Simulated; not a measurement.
# Optical spectrum of RaF2, level by level

How far do the settings move the optical read-outs of RaF2? The cell comes from an older database entry, whose edges can differ from later determinations, mostly by under a per cent.

Calculated with an electronic-structure code; DFT, PBE, plane-wave PAW, default files, scalar-relativistic, independent-particle optical response without local fields.

The database entry behind the starting cell is an old determination (1936), so it need not match the best structure at ambient conditions.

**1. Starting point**

It takes space group Fm-3m (No. 225, cubic). The conventional cell has a = 6.368 Å, b = 6.368 Å, c = 6.368 Å, α = 90.00°, β = 90.00°, γ = 90.00°. Nearest to Ra lie 8 F at 2.76 Å. F has 4 Ra at 2.76 Å nearest. Farther neighbours and most contacts between anions are not listed.

Structure file:

```cif
data_structure
_symmetry_space_group_name_H-M 'P 1'
_symmetry_Int_Tables_number 1
_cell_length_a 4.5029
_cell_length_b 4.5029
_cell_length_c 4.5029
_cell_angle_alpha 60.000
_cell_angle_beta 60.000
_cell_angle_gamma 60.000
_cell_volume 64.56
loop_
_atom_site_label
_atom_site_type_symbol
_atom_site_fract_x
_atom_site_fract_y
_atom_site_fract_z
_atom_site_occupancy
Ra1 Ra 0.00000 0.00000 0.00000 1
F2 F 0.75000 0.75000 0.75000 1
F3 F 0.25000 0.25000 0.25000 1
```

**2. Spectrum**

The spectrum is a sum over vertical transitions between filled and empty bands at the fixed density, so many empty bands are needed.

input.yaml

```yaml
crystal:
  lattice:
    - [0.0, 3.184, 3.184]
    - [3.184, 0.0, 3.184]
    - [3.184, 3.184, 0.0]
  atoms:
    - { symbol: Ra, position: [0.0, 0.0, 0.0] }
    - { symbol: F, position: [0.75, 0.75, 0.75] }
    - { symbol: F, position: [0.25, 0.25, 0.25] }
kpoints:
  mp_grid: { grid: [6, 6, 6] }
scf:
  occupations: { method: fixed }
hamiltonian:
  xc: pbe
  pseudopotentials: { kind: paw }
output:
  optics:
    e_range: [0, 20]
    de: 0.05
    sigma: 0.1
    nscf_kmesh: { grid: [8, 8, 8] }
    bands: { spectra_wanted_up_to: 20 }
```

Started as:

```bash
$ dft run input.yaml --threads 4 --pin off --max-ram 8192MiB --backend cpu --events-out ev --progress --plain --runs-dir out
```

Numbers of over 12 decimals in the logs are rounded to 6 here.

Output:

```text
[...]
Crystal: 3 atoms, lattice volume = 64.558 Å³
Basis set: ecut = 540 eV, 1837 PW (Γ)
Bands: 21, of which v1, the nominal top of the filled ones, is band 17 counted from 1 (16 counted from 0)
[...]
Space group: Fm-3m (ITA 225), of the structure as read, at distance tolerance 4.0e-5 Å
k-points: 16 of 216
[...]
preconditioner: auto → none  [insulator: Δε(μ)=2.566 eV  Ē_g=12.958 eV  n_scr=14 (ndim 8)  ℏωp=21.7 eV  f_vac=0.027  ε∞_Penn≈3.8]
[...]
SCF 1 converged in 11 iterations: F = -16980.713627 eV  dr2 = 1.85e-13
[...]
SCF converged after 11 iterations
Free energy (F): -16980.713627 eV
[...]
Fermi energy:    4.758310 eV
[...]
(head of the table of spectra)
# eps_inf(xx yy zz) = 2.601491 2.601491 2.601491
# eps_inf_bands = all
# eps_inf_summed_bands(xx yy zz) = 2.532689 2.532689 2.532689
# eps_inf_completed(xx yy zz) = 2.601491 2.601491 2.601491
# k_sum = mesh_cells
# eps2_relative_error = 0.0009
# eps_inf_relative_error = 0.0038
# f_sum_n_eff(xx yy zz) = 26.609078 26.609078 26.609078 of n_electrons = 34.000000
# f_sum_n_eff_momentum_only(xx yy zz) = 13.300894 13.300894 13.300894
# n_bands = 47
# n_bands_set_by = photon_energy
# valid_up_to_ev = 30.611129
# evaluated_top_ev = 93.650000
# all_electron_strengths = true
# band_completion = completed
# lanczos_steps = 9
# wanted_up_to_ev = 20.000000
# change_inside_cells = 0.0003 (estimated)
```

Run time: 8.8 s. Hardware: 4 threads of Intel Xeon Platinum 8488C (Sapphire Rapids), shared host; peak memory 0.94 GiB; 33 s of CPU time.

Numbers from this step:

```
electronic dielectric constant ε∞, mean over x, y and z (by symmetry where fewer were run) : 2.601
absorption onset, first axis (α over 10⁴ cm⁻¹, or the direct gap if that lies higher)      : 6.234 eV
main peak of Im epsilon, first axis                                                        : 9.975 eV
least direct gap on the mesh                                                               : 6.234 eV
bands summed                                                                               : 47
spectra valid up to                                                                        : 30.61 eV
program's estimate of the k-sum error in Im epsilon                                        : 0.09 %
electrons in the f-sum                                                                     : 26.61
```

The Im ε, any direction has structure finer than the step of the table below, so its rows give means over 0.5 eV, whole bins alone (the curve runs from 0 to 20 eV). Peaks (eV: height): 9.95: 4.18, 10.70: 3.30, 13.35: 3.48, 14.30: 3.64, 16.50: 4.12, 17.15: 3.36, 19.05: 2.76.

Table of Im ε, any direction by photon energy; means over each step:

photon energy (eV), Im ε, any direction and a bar:
```
      5.5       0.00 
      6.0       0.01 
      6.5       0.27 ##
      7.0       0.47 ####
      7.5       0.68 #####
      8.0       1.01 ########
      8.5       0.79 ######
      9.0       1.10 #########
      9.5       2.11 #################
     10.0       3.68 #############################
     10.5       2.96 #######################
     11.0       2.75 ######################
     11.5       1.77 ##############
     12.0       0.84 #######
     12.5       1.99 ################
     13.0       2.51 ####################
     13.5       3.21 ##########################
     14.0       3.08 ########################
     14.5       3.05 ########################
     15.0       1.31 ##########
     15.5       1.07 ########
     16.0       3.18 #########################
     16.5       3.78 ##############################
     17.0       2.90 #######################
     17.5       1.82 ##############
     18.0       0.67 #####
     18.5       1.91 ###############
     19.0       2.61 #####################
     19.5       1.73 ##############
```

**3. Functional LDA**

The cell stays as it is, so only the potential changes with the functional.

This step: DFT, LDA, plane-wave PAW, default files, scalar-relativistic, independent-particle optical response without local fields.

Edit input.yaml of step 2 so:

```diff
@@ -14,3 +14,3 @@
 hamiltonian:
-  xc: pbe
+  xc: lda
   pseudopotentials: { kind: paw }
```

Output:

```text
[...]
Crystal: 3 atoms, lattice volume = 64.558 Å³
Basis set: ecut = 540 eV, 1837 PW (Γ)
Bands: 21, of which v1, the nominal top of the filled ones, is band 17 counted from 1 (16 counted from 0)
[...]
k-points: 16 of 216
[...]
SCF 1 converged in 10 iterations: F = -16600.886619 eV  dr2 = 8.10e-12
[...]
SCF converged after 10 iterations
Free energy (F): -16600.886619 eV
[...]
Fermi energy:    4.342924 eV
[...]
(head of the table of spectra)
# eps_inf(xx yy zz) = 2.669076 2.669076 2.669076
# eps_inf_bands = all
# eps_inf_summed_bands(xx yy zz) = 2.600272 2.600272 2.600272
# eps_inf_completed(xx yy zz) = 2.669076 2.669076 2.669076
# k_sum = mesh_cells
# eps2_relative_error = 0.0008
# eps_inf_relative_error = 0.0038
# f_sum_n_eff(xx yy zz) = 26.632283 26.632283 26.632283 of n_electrons = 34.000000
# f_sum_n_eff_momentum_only(xx yy zz) = 13.376800 13.376800 13.376800
# n_bands = 47
# n_bands_set_by = photon_energy
# valid_up_to_ev = 30.344049
# evaluated_top_ev = 93.250000
# all_electron_strengths = true
# band_completion = completed
# lanczos_steps = 9
# wanted_up_to_ev = 20.000000
# change_inside_cells = 0.0003 (estimated)
```

Wall time 9.3 s (4 threads); peak memory 0.94 GiB; 34 s of CPU time.

Numbers from this step:

```
electronic dielectric constant ε∞, mean over x, y and z (by symmetry where fewer were run) : 2.669
absorption onset, first axis (α over 10⁴ cm⁻¹, or the direct gap if that lies higher)      : 5.895 eV
main peak of Im epsilon, first axis                                                        : 9.817 eV
least direct gap on the mesh                                                               : 5.895 eV
spectra valid up to                                                                        : 30.34 eV
program's estimate of the k-sum error in Im epsilon                                        : 0.08 %
electrons in the f-sum                                                                     : 26.63
```

The Im ε has structure finer than the step of the table below, so its rows give means over 1 eV, whole bins alone (the curve runs from 0 to 20 eV). Peaks (eV: height): base run 9.9: 4.18, 10.7: 3.30, 13.3: 3.48, 14.3: 3.64, 16.5: 4.12, 17.1: 3.36, 19.1: 2.76; functional LDA 8.7: 1.67, 9.8: 4.18, 10.6: 3.35, 13.9: 3.91, 16.2: 4.11, 16.9: 3.30, 18.9: 2.71.

The runs together. The Im ε by photon energy; means over each step:

```
photon energy (eV)  base run  functional LDA
                 5         0               0
                 6    0.0544           0.192
                 7     0.472           0.645
                 8     0.928           0.928
                 9      1.14            1.51
                10      3.17            3.28
                11      2.73            2.56
                12      1.17            1.27
                13      2.63            2.95
                14      3.18            3.40
                15      1.47            1.28
                16      2.95            3.43
                17      2.95            2.37
                18      1.01            1.18
                19      2.35            2.16
```

ε∞ goes from 2.60 to 2.67, the least direct gap goes from 6.23 to 5.89 eV, the onset goes from 6.23 to 5.89 eV and the main peak goes from 9.97 to 9.82 eV, at about the same cost.

**4. Functional r2SCAN**

r2SCAN is a meta-GGA; through the kinetic-energy density it tends to open gaps somewhat over a GGA.

This step: DFT, r2SCAN, plane-wave PAW, default files, scalar-relativistic, independent-particle optical response without local fields.

Edit input.yaml of step 3 so:

```diff
@@ -14,3 +14,3 @@
 hamiltonian:
-  xc: lda
+  xc: r2scan
   pseudopotentials: { kind: paw }
```

Output:

```text
[...]
Crystal: 3 atoms, lattice volume = 64.558 Å³
Basis set: ecut = 540 eV, 1837 PW (Γ), exchange–correlation on 160×160×160 points (64 copies of the dense FFT grid, shifted against one another)
Bands: 21, of which v1, the nominal top of the filled ones, is band 17 counted from 1 (16 counted from 0)
[...]
k-points: 16 of 216
[...]
SCF 1 converged in 10 iterations: F = -16993.355746 eV  dr2 = 2.50e-12
[...]
SCF converged after 10 iterations
Free energy (F): -16993.355746 eV
[...]
Fermi energy:    4.251974 eV
[...]
(head of the table of spectra)
# eps_inf(xx yy zz) = 2.451687 2.451687 2.451687
# eps_inf_bands = all
# eps_inf_summed_bands(xx yy zz) = 2.378982 2.378982 2.378982
# eps_inf_completed(xx yy zz) = 2.451687 2.451687 2.451687
# k_sum = mesh_cells
# eps2_relative_error = 0.0009
# eps_inf_relative_error = 0.0038
# f_sum_n_eff(xx yy zz) = 27.079562 27.079562 27.079562 of n_electrons = 34.000000
# f_sum_n_eff_momentum_only(xx yy zz) = 12.474644 12.474644 12.474644
# n_bands = 46
# n_bands_set_by = photon_energy
# valid_up_to_ev = 30.816536
# evaluated_top_ev = 93.900000
# all_electron_strengths = true
# band_completion = completed
# lanczos_steps = 9
# wanted_up_to_ev = 20.000000
# change_inside_cells = 0.0002 (estimated)
```

Run time: 14 s. Hardware: 4 threads; peak memory 1.1 GiB; 53 s of CPU time.

Numbers from this step:

* electronic dielectric constant ε∞, mean over x, y and z (by symmetry where fewer were run): 2.452
* absorption onset, first axis (α over 10⁴ cm⁻¹, or the direct gap if that lies higher): 6.825 eV
* main peak of Im epsilon, first axis: 14.68 eV
* least direct gap on the mesh: 6.825 eV
* bands summed: 46
* spectra valid up to: 30.82 eV
* program's estimate of the k-sum error in Im epsilon: 0.09 %
* electrons in the f-sum: 27.08

The Im ε has structure finer than the step of the table below, so its rows give means over 0.5 eV, whole bins alone (the curve runs from 0 to 20 eV). Peaks (eV: height): base run 9.95: 4.18, 10.70: 3.30, 13.35: 3.48, 14.30: 3.64, 16.50: 4.12, 17.15: 3.36, 19.05: 2.76; functional r2SCAN 9.30: 1.44, 10.80: 3.86, 13.50: 2.20, 14.70: 4.13, 17.00: 3.94, 18.00: 3.00.

The runs together. Table of Im ε by photon energy; means over each step:

```
photon energy (eV)  base run  functional r2SCAN
               5.5         0                  0
               6.0   0.00896                  0
               6.5     0.273            0.00103
               7.0     0.470              0.193
               7.5     0.676              0.408
               8.0      1.01              0.645
               8.5     0.785              0.949
               9.0      1.10              0.778
               9.5      2.11              0.769
              10.0      3.68              0.815
              10.5      2.96               2.43
              11.0      2.75               3.36
              11.5      1.77               2.79
              12.0     0.838               2.31
              12.5      1.99              0.907
              13.0      2.51              0.969
              13.5      3.21               1.92
              14.0      3.08               2.73
              14.5      3.05               3.70
              15.0      1.31               3.22
              15.5      1.07               1.52
              16.0      3.18              0.930
              16.5      3.78               2.01
              17.0      2.90               3.59
              17.5      1.82               3.32
              18.0     0.674               2.66
              18.5      1.91               1.19
              19.0      2.61              0.591
              19.5      1.73               2.08
```

ε∞ goes from 2.60 to 2.45, the least direct gap goes from 6.23 to 6.82 eV, the onset goes from 6.23 to 6.82 eV and the main peak, at 9.97 eV before, now lies at 14.7 eV, at 1.6 times the base run's time.

**5. Static response with local fields, r2SCAN**

Perturbation theory gives the static response with local fields and the functional's kernel, and it needs no empty bands.

This step: DFT, r2SCAN, plane-wave PAW, default files, scalar-relativistic, static field response by perturbation theory with local fields.

input.yaml, the sections that differ from step 4:

```yaml
dielectric: {}
# crystal, kpoints, scf, hamiltonian: as in step 4
# output: removed
```

Output:

```text
[...]
Crystal: 3 atoms, lattice volume = 64.558 Å³
Basis set: ecut = 540 eV, 1837 PW (Γ), exchange–correlation on 160×160×160 points (64 copies of the dense FFT grid, shifted against one another)
Bands: 21, of which v1, the nominal top of the filled ones, is band 17 counted from 1 (16 counted from 0)
[...]
k-points: 30 of 216 (irreducible under 8 space group operations, time reversal used)
[...]
SCF 1 converged in 10 iterations: F = -16993.355746 eV  dr2 = 2.17e-12
[...]
DFPT response loops at Γ: preconditioner auto → none (the input reference at scf.mixing.eps_inf says where Resta's filter doesn't serve); β = 0.50; Broyden in place of MSR1
SCF converged after 10 iterations
Free energy (F): -16993.355746 eV
[...]
Fermi energy:    4.251974 eV
[...]
ε∞ (high-frequency dielectric tensor):
[...]
```

It took 10 s on 4 threads; peak memory 1.4 GiB.

Numbers from this step:

- electronic dielectric constant ε∞, mean over x, y and z (by symmetry where fewer were run): 2.305

ε∞ with local fields:

```
2.31 0.00 0.00
0.00 2.31 0.00
0.00 0.00 2.31
```

Diagonal elements. Born, by row:

```
atom  Z*xx (e)  Z*yy (e)  Z*zz (e)
 Ra1     2.622     2.622     2.622
  F2    -1.311    -1.311    -1.311
  F3    -1.311    -1.311    -1.311
```

The ε∞ with local fields is isotropic, 2.31.

**6. Spin-orbit coupling**

Does spin-orbit coupling matter here? It needs spinor wave functions, so it costs several times more.

This step: DFT, PBE, plane-wave PAW, default files, with spin-orbit coupling, independent-particle optical response without local fields.

input.yaml, the sections that differ from step 5:

```yaml
hamiltonian:
  xc: pbe
  pseudopotentials: { kind: paw_fr }
magnetization:
  noncollinear: true
  spin_orbit: true
output:
  optics:
    e_range: [0, 20]
    de: 0.05
    sigma: 0.1
    nscf_kmesh: { grid: [8, 8, 8] }
    bands: { spectra_wanted_up_to: 20 }
# crystal, kpoints, scf: as in step 5
# dielectric: removed
```

Output:

```text
[...]
Crystal: 3 atoms, lattice volume = 64.558 Å³
Basis set: ecut = 540 eV, 1837 PW (Γ)
Bands: 42, of which v1, the nominal top of the filled ones, is band 34 counted from 1 (33 counted from 0)
[...]
k-points: 16 of 216
[...]
SCF 1 converged in 10 iterations: F = -16985.408015 eV  dr2 = 1.36e-12
[...]
SCF converged after 10 iterations
Magnetization: |M| = 0.0000 μB,  M = (+0.0000, +0.0000, +0.0000) μB
[...]
Free energy (F): -16985.408015 eV
[...]
Fermi energy:    4.974236 eV
[...]
(head of the table of spectra)
# eps_inf(xx yy zz) = 2.610099 2.610099 2.610099
# eps_inf_bands = all
# eps_inf_summed_bands(xx yy zz) = 2.537317 2.537317 2.537317
# eps_inf_completed(xx yy zz) = 2.610099 2.610099 2.610099
# k_sum = mesh_cells
# eps2_relative_error = 0.0007
# eps_inf_relative_error = 0.0038
# f_sum_n_eff(xx yy zz) = 26.169197 26.169197 26.169197 of n_electrons = 34.000000
# f_sum_n_eff_momentum_only(xx yy zz) = 13.111345 13.111345 13.111345
# n_bands = 92
# n_bands_set_by = photon_energy
# valid_up_to_ev = 29.321832
# evaluated_top_ev = 94.900000
# all_electron_strengths = true
# band_completion = completed
# lanczos_steps = 9
# wanted_up_to_ev = 20.000000
# change_inside_cells = 0.0003 (estimated)
```

Wall time 68 s (4 threads); peak memory 2.2 GiB; 4.4 min of CPU time.

Read-outs, printed or worked out from the files:

- electronic dielectric constant ε∞, mean over x, y and z (by symmetry where fewer were run): 2.610
- absorption onset, first axis (α over 10⁴ cm⁻¹, or the direct gap if that lies higher): 6.140 eV
- main peak of Im epsilon, first axis: 13.16 eV
- centre of weight of the strongest loss peak in the window: 16.62 eV
- least direct gap on the mesh: 6.130 eV
- bands summed: 92
- spectra valid up to: 29.32 eV
- program's estimate of the k-sum error in Im epsilon: 0.07 %
- electrons in the f-sum: 26.17

The Im ε has structure finer than the step of the table below, so its rows give means over 0.5 eV, whole bins alone (the curve runs from 0 to 20 eV). Peaks (eV: height): base run 9.95: 4.18, 10.70: 3.30, 13.35: 3.48, 14.30: 3.64, 16.50: 4.12, 17.15: 3.36, 19.05: 2.76; spin-orbit coupling 7.95: 1.13, 10.20: 3.68, 13.15: 5.08, 14.55: 3.22, 16.00: 2.92, 17.85: 1.99.

The runs together. The Im ε by photon energy; means over each step:

```
photon energy (eV)  base run  spin-orbit coupling
               5.5         0                    0
               6.0   0.00896               0.0301
               6.5     0.273                0.309
               7.0     0.470                0.526
               7.5     0.676                0.818
               8.0      1.01                 1.07
               8.5     0.785                0.652
               9.0      1.10                 1.46
               9.5      2.11                 2.38
              10.0      3.68                 3.34
              10.5      2.96                 3.33
              11.0      2.75                 2.51
              11.5      1.77                 1.75
              12.0     0.838                 1.15
              12.5      1.99                 2.27
              13.0      2.51                 3.94
              13.5      3.21                 3.47
              14.0      3.08                 2.25
              14.5      3.05                 2.79
              15.0      1.31                 2.95
              15.5      1.07                 1.93
              16.0      3.18                 2.35
              16.5      3.78                0.852
              17.0      2.90                0.845
              17.5      1.82                 1.64
              18.0     0.674                 1.81
              18.5      1.91                 1.39
              19.0      2.61                0.973
              19.5      1.73                0.790
```

ε∞ goes from 2.60 to 2.61, the least direct gap goes from 6.23 to 6.13 eV, the onset goes from 6.23 to 6.14 eV and the main peak, at 9.97 eV before, now lies at 13.2 eV, at 7.8 times the base run's time.

(Part 1 of 2 ends here.)

[Logs are printed without paths, hosts, clocks, repeated set-up lines and the standing remarks that a program may print on its own settings, such as how far it seeks lower states.]

[Hosts, paths, dates, database ids (printed as entryN), source tags and the programs' standing remarks are cut or masked in the printed files.]
